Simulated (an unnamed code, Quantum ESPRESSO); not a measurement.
# CsH (Pm-3m): what a setting does to the phonons

Wanted: convergence of the phonon frequencies of CsH (Pm-3m).

Main program and level: Quantum ESPRESSO 7.5; DFT LDA, scalar-relativistic, plane waves, JTH PAW pseudopotentials.

## 1. Starting point

Symmetry: Pm-3m, No. 221, cubic system. The conventional cell has a = 3.818 Å, b = 3.818 Å, c = 3.818 Å, α = 90.00°, β = 90.00°, γ = 90.00°. Nearest to Cs lie 8 H at 3.31 Å. H has 8 Cs at 3.31 Å nearest. Farther neighbours are not listed.

As a file:

```
Cs H
1.0
     3.81841    0.00000    0.00000
     0.00000    3.81841    0.00000
     0.00000    0.00000    3.81841
Cs H
1 1
Direct
  0.00000 0.00000 0.00000
  0.50000 0.50000 0.50000
```

## 2. A probe with smearing

Before anything dear is run, a loose run with smearing shows whether this is a metal and how far the cell is from rest.

Input file probe.in:

```
&CONTROL
  calculation = 'scf'
  prefix      = 'x'
  outdir      = './tmp'
  pseudo_dir  = './pseudo'
  tprnfor     = .true.
  tstress     = .true.
  verbosity   = 'high'
/
&SYSTEM
  ibrav       = 1
  celldm(1)   = 7.21574637
  nat         = 2
  ntyp        = 2
  ecutwfc     = 40.0
  ecutrho     = 200.0
  occupations = 'smearing'
  smearing    = 'gaussian'
  degauss     = 0.01
/
&ELECTRONS
  conv_thr         = 1.0d-07
  mixing_beta      = 0.7
  electron_maxstep = 100
/
ATOMIC_SPECIES
 Cs    132.9055  Cs.upf
 H       1.0080  H.upf
ATOMIC_POSITIONS crystal
 Cs     0.000000000   0.000000000   0.000000000
 H      0.500000000   0.500000000   0.500000000
K_POINTS automatic
 6 6 6 0 0 0
```

Run with:

```sh
OMP_NUM_THREADS=1 mpirun -n 2 pw.x -nk 2 -in probe.in > probe.out
```

What it wrote:

```text
[banners, grids, parts of the stress and lines that vanish by symmetry left out]
Program PWSCF v.7.5
     file Cs.upf: wavefunction(s)  6S 0P 5D 0D renormalized
     file H.upf: wavefunction(s)  1S 0S 0P renormalized
[...]
kinetic-energy cutoff     =      40.0000  Ry
     charge density cutoff     =     200.0000  Ry
     scf convergence threshold =      1.0E-07
[...]
Exchange-correlation= SLA PW NOGX NOGC
                           (   1   4   0   0   0   0   0)
[...]
48 Sym. Ops., with inversion, found
[...]
(     0          1          0      )
                  (     0          0          1      )
[...]
(  0.0000000  1.0000000  0.0000000 )
                  (  0.0000000  0.0000000  1.0000000 )
[...]
(     0         -1          0      )
                  (     0          0          1      )
[...]
(  0.0000000 -1.0000000  0.0000000 )
[...]
(     0          0          1      )
                  (     1          0          0      )
[...]
( -1.0000000  0.0000000  0.0000000 )
                  (  0.0000000  1.0000000  0.0000000 )
[...]
number of k points=    20  Gaussian smearing, width (Ry)=  0.0100
[...]
End of self-consistent calculation
[...]
the Fermi energy is     4.9106 ev
!    total energy              =    -404.63004029 Ry
[...]
convergence has been achieved in   6 iterations
[...]
atom    1 type  1   force =     0.00000000    0.00000000    0.00000000
     atom    2 type  2   force =     0.00000000    0.00000000    0.00000000
[...]
Total force =     0.000000     Total SCF correction =     0.000000
[...]
total   stress  (Ry/bohr**3)                   (kbar)     P=      -21.04
[...]
XML data file, charge density, pseudopotentials, collected wavefunctions

   JOB DONE.
```

Elapsed: 3 s, on 2 MPI ranks of Intel Xeon 6975P-C (Granite Rapids), shared host; 5.4 s of CPU time.

Read from the output:

```
volume per atom   : 27.84 Å³
pressure          : -2.104 GPa
gap on the k-mesh : 2.258 eV
```

A gap of 2.3 eV opens on this mesh, so the crystal is taken as an insulator; the start stands at -2.1 GPa.

## 3. Relaxation

Frequencies change by per cents with a per cent of volume, so the structure is first brought to rest at this level of theory.

Input file relax.in:

```
&CONTROL
  calculation   = 'vc-relax'
  prefix        = 'x'
  outdir        = './tmp'
  pseudo_dir    = './pseudo'
  tprnfor       = .true.
  tstress       = .true.
  forc_conv_thr = 2.0d-05
  etot_conv_thr = 1.0d-07
  nstep         = 40
/
&SYSTEM
  ibrav       = 1
  celldm(1)   = 7.21574637
  nat         = 2
  ntyp        = 2
  ecutwfc     = 40.0
  ecutrho     = 200.0
  occupations = 'fixed'
  nbnd        = 7
/
&ELECTRONS
  conv_thr         = 1.0d-11
  mixing_beta      = 0.7
  electron_maxstep = 100
/
&IONS
/
&CELL
  press_conv_thr = 0.1
/
ATOMIC_SPECIES
 Cs    132.9055  Cs.upf
 H       1.0080  H.upf
ATOMIC_POSITIONS crystal
 Cs     0.000000000   0.000000000   0.000000000
 H      0.500000000   0.500000000   0.500000000
K_POINTS automatic
 6 6 6 0 0 0
```

Run with:

```sh
OMP_NUM_THREADS=1 mpirun -n 2 pw.x -nk 2 -in relax.in > relax.out
```

What it wrote:

```text
[banners, grids, parts of the stress and lines that vanish by symmetry left out]
[banner, memory and clock lines left out]
Program PWSCF v.7.5

[...]
kinetic-energy cutoff     =      40.0000  Ry
     charge density cutoff     =     200.0000  Ry
     scf convergence threshold =      1.0E-11
[...]
energy convergence thresh.=      1.0E-07
     force convergence thresh. =      2.0E-05
     press convergence thresh. =      1.0E-01
     Exchange-correlation= SLA PW NOGX NOGC
                           (   1   4   0   0   0   0   0)
[...]
48 Sym. Ops., with inversion, found
[...]
number of k points=    20
[...]
End of self-consistent calculation
[...]
highest occupied, lowest unoccupied level (ev):     4.2753    6.5339
!    total energy              =    -404.63004030 Ry
[...]
convergence has been achieved in  10 iterations
[...]
atom    1 type  1   force =     0.00000000    0.00000000    0.00000000
     atom    2 type  2   force =     0.00000000    0.00000000    0.00000000
     Total force =     0.000000     Total SCF correction =     0.000000
[...]
total   stress  (Ry/bohr**3)                   (kbar)     P=      -20.87
[...]
number of bfgs steps    =   0
[...]
CELL_PARAMETERS (alat=  7.21574637)
[...]
ATOMIC_POSITIONS (crystal)
Cs               0.0000000000        0.0000000000        0.0000000000
H                0.5000000000        0.5000000000        0.5000000000
[...]
New effective cutoffs (rho, wfc):  200.07   40.28
[...]
End of self-consistent calculation
[...]
highest occupied, lowest unoccupied level (ev):     4.3538    6.6359
!    total energy              =    -404.63059416 Ry
[...]
convergence has been achieved in   7 iterations
[...]
atom    1 type  1   force =     0.00000000    0.00000000    0.00000000
     atom    2 type  2   force =     0.00000000    0.00000000    0.00000000
     Total force =     0.000000     Total SCF correction =     0.000000
[...]
total   stress  (Ry/bohr**3)                   (kbar)     P=      -20.01
[...]
number of bfgs steps    =   1
[...]
WARNING: bfgs curvature condition failed, Theta= 0.840
[...]
CELL_PARAMETERS (alat=  7.21574637)
[...]
ATOMIC_POSITIONS (crystal)
Cs               0.0000000000        0.0000000000        0.0000000000
H                0.5000000000        0.5000000000        0.5000000000
[...]
New effective cutoffs (rho, wfc):  202.23   40.72
[...]
End of self-consistent calculation
[...]
highest occupied, lowest unoccupied level (ev):     4.4736    6.7920
!    total energy              =    -404.63137214 Ry
[...]
convergence has been achieved in  10 iterations
[...]
atom    1 type  1   force =     0.00000000    0.00000000    0.00000000
     atom    2 type  2   force =     0.00000000    0.00000000    0.00000000
     Total force =     0.000000     Total SCF correction =     0.000000
[...]
total   stress  (Ry/bohr**3)                   (kbar)     P=      -18.60
[...]
number of bfgs steps    =   2
[...]
CELL_PARAMETERS (alat=  7.21574637)
[...]
ATOMIC_POSITIONS (crystal)
[...]
New effective cutoffs (rho, wfc):  205.52   41.38
[...]
End of self-consistent calculation
[...]
highest occupied, lowest unoccupied level (ev):     5.4011    7.7667
!    total energy              =    -404.63456652 Ry
[...]
convergence has been achieved in  10 iterations
[...]
atom    1 type  1   force =     0.00000000    0.00000000    0.00000000
     atom    2 type  2   force =     0.00000000    0.00000000    0.00000000
     Total force =     0.000000     Total SCF correction =     0.000000
[...]
total   stress  (Ry/bohr**3)                   (kbar)     P=       -2.45
[...]
number of bfgs steps    =   5
[...]
New effective cutoffs (rho, wfc):  220.75   44.44
[...]
highest occupied, lowest unoccupied level (ev):     5.5225    7.8790
!    total energy              =    -404.63459935 Ry
[...]
convergence has been achieved in   9 iterations
[...]
atom    1 type  1   force =     0.00000000    0.00000000    0.00000000
     atom    2 type  2   force =     0.00000000    0.00000000    0.00000000
     Total force =     0.000000     Total SCF correction =     0.000000
[...]
total   stress  (Ry/bohr**3)                   (kbar)     P=        0.42
[...]
number of bfgs steps    =   6
[...]
New effective cutoffs (rho, wfc):  220.44   44.38
[...]
highest occupied, lowest unoccupied level (ev):     5.5046    7.8624
!    total energy              =    -404.63460030 Ry
[...]
convergence has been achieved in   8 iterations
[...]
atom    1 type  1   force =     0.00000000    0.00000000    0.00000000
     atom    2 type  2   force =     0.00000000    0.00000000    0.00000000
     Total force =     0.000000     Total SCF correction =     0.000000
[...]
total   stress  (Ry/bohr**3)                   (kbar)     P=       -0.01
[...]
number of bfgs steps    =   7
[...]
small trust_radius: resetting bfgs history
[...]
CELL_PARAMETERS (alat=  7.21574637)
[...]
ATOMIC_POSITIONS (crystal)
[...]
New effective cutoffs (rho, wfc):  220.44   44.38
[...]
End of self-consistent calculation
[...]
highest occupied, lowest unoccupied level (ev):     5.5046    7.8625
!    total energy              =    -404.63460030 Ry
[...]
convergence has been achieved in   2 iterations
[...]
atom    1 type  1   force =     0.00000000    0.00000000    0.00000000
     atom    2 type  2   force =     0.00000000    0.00000000    0.00000000
     Total force =     0.000000     Total SCF correction =     0.000000
[...]
total   stress  (Ry/bohr**3)                   (kbar)     P=       -0.01
[...]
bfgs converged in   9 scf cycles and   8 bfgs steps
[...]
End of BFGS Geometry Optimization
     Final enthalpy           =    -404.6346003044 Ry
     File ./tmp/x.bfgs deleted, as requested
[...]
CELL_PARAMETERS (alat=  7.21574637)
[...]
ATOMIC_POSITIONS (crystal)
Cs               0.0000000000        0.0000000000        0.0000000000
H                0.5000000000        0.5000000000        0.5000000000
[...]
Final scf calculation at the relaxed structure.
[...]
kinetic-energy cutoff     =      40.0000  Ry
     charge density cutoff     =     200.0000  Ry
     scf convergence threshold =      1.0E-13
[...]
press convergence thresh. =      1.0E-01
     Exchange-correlation= SLA PW NOGX NOGC
                           (   1   4   0   0   0   0   0)
[...]
48 Sym. Ops., with inversion, found
[...]
number of k points=    20
[...]
End of self-consistent calculation
[...]
highest occupied, lowest unoccupied level (ev):     5.5055    7.8625
!    total energy              =    -404.63314491 Ry
[...]
convergence has been achieved in  10 iterations
[...]
atom    1 type  1   force =     0.00000000    0.00000000    0.00000000
     atom    2 type  2   force =     0.00000000    0.00000000    0.00000000
     Total force =     0.000000     Total SCF correction =     0.000000
[...]
total   stress  (Ry/bohr**3)                   (kbar)     P=        1.56
[...]
XML data file, charge density, pseudopotentials, collected wavefunctions
```

It took 18 s on 2 MPI ranks; 35 s of CPU time.

Relaxation path:

```csv
step,energy less that of the first step (eV),largest force (eV/Å),pressure (GPa),volume (Å³)
1,0.0000,0.0000,-2.09,55.67
2,-0.0075,0.0000,-2.00,55.08
3,-0.0181,0.0000,-1.86,54.21
4,-0.0322,0.0000,-1.61,52.91
5,-0.0489,0.0000,-1.16,51.00
6,-0.0616,0.0000,-0.25,48.22
7,-0.0620,0.0000,0.04,47.53
8,-0.0620,0.0000,0.00,47.63
9,-0.0620,0.0000,0.00,47.63
10,-0.0422,0.0000,0.16,47.63
```

```csv
"conventional cell, symmetrised",before,after,change
a (Å),3.818,3.625,-5.1 %
b (Å),3.818,3.625,-5.1 %
c (Å),3.818,3.625,-5.1 %
volume (Å³/atom),27.84,23.81,-14.4 %
```

The relaxed structure:

```
CELL_PARAMETERS angstrom
3.62485 0.00000 0.00000
0.00000 3.62485 0.00000
0.00000 0.00000 3.62485
ATOMIC_POSITIONS crystal
Cs 0.00000 0.00000 0.00000
H 0.50000 0.50000 0.50000
```

The last row of the table of steps is pw.x's closing run on a basis chosen anew for the final cell, so its energy can jump.

Numbers from this step:

* volume per atom: 23.81 Å³
* pressure: 0.156 GPa
* gap on the k-mesh: 2.357 eV

The volume changes by -14.4 % from the cell with which this run began.

## 4. Ground state

The response is built on this ground state, so it is converged far tighter than an energy would need. With a gap, occupations are fixed, which also allows the response to an electric field.

Input file scf.in:

```
&CONTROL
  calculation = 'scf'
  prefix      = 'x'
  outdir      = './tmp'
  pseudo_dir  = './pseudo'
  tprnfor     = .true.
  tstress     = .true.
/
&SYSTEM
  ibrav       = 1
  celldm(1)   = 6.8499721
  nat         = 2
  ntyp        = 2
  ecutwfc     = 40.0
  ecutrho     = 200.0
  occupations = 'fixed'
  nbnd        = 7
/
&ELECTRONS
  conv_thr         = 1.0d-12
  mixing_beta      = 0.7
  electron_maxstep = 100
/
ATOMIC_SPECIES
 Cs    132.9055  Cs.upf
 H       1.0080  H.upf
ATOMIC_POSITIONS crystal
 Cs     0.000000000   0.000000000   0.000000000
 H      0.500000000   0.500000000   0.500000000
K_POINTS automatic
 6 6 6 0 0 0
```

Run with:

```sh
OMP_NUM_THREADS=1 mpirun -n 2 pw.x -nk 2 -in scf.in > scf.out
```

What it wrote:

```text
[banners, grids, parts of the stress and lines that vanish by symmetry left out]
[banner, memory and clock lines left out]
Program PWSCF v.7.5

[...]
kinetic-energy cutoff     =      40.0000  Ry
     charge density cutoff     =     200.0000  Ry
     scf convergence threshold =      1.0E-12
[...]
Exchange-correlation= SLA PW NOGX NOGC
                           (   1   4   0   0   0   0   0)
[...]
48 Sym. Ops., with inversion, found
[...]
number of k points=    20
[...]
End of self-consistent calculation
[...]
highest occupied, lowest unoccupied level (ev):     5.5055    7.8625
!    total energy              =    -404.63314491 Ry
[...]
convergence has been achieved in  10 iterations
[...]
atom    1 type  1   force =     0.00000000    0.00000000    0.00000000
     atom    2 type  2   force =     0.00000000    0.00000000    0.00000000
     Total force =     0.000000     Total SCF correction =     0.000000
[...]
total   stress  (Ry/bohr**3)                   (kbar)     P=        1.56
[...]
XML data file, charge density, pseudopotentials, collected wavefunctions
```

It took 3 s on 2 MPI ranks; 5.5 s of CPU time.

The cell stands at 0.16 GPa, close enough for phonons.

(Part 1 of 5 ends here.)

[Host names and launcher messages were left out of these logs when they were recorded.]

[Logs are printed without paths, hosts, clocks, repeated set-up lines and the standing remarks that a program may print on its own settings, such as how far it seeks lower states.]

[Hosts, paths, dates, database ids (printed as entryN), source tags and the programs' standing remarks are cut or masked in the printed files.]
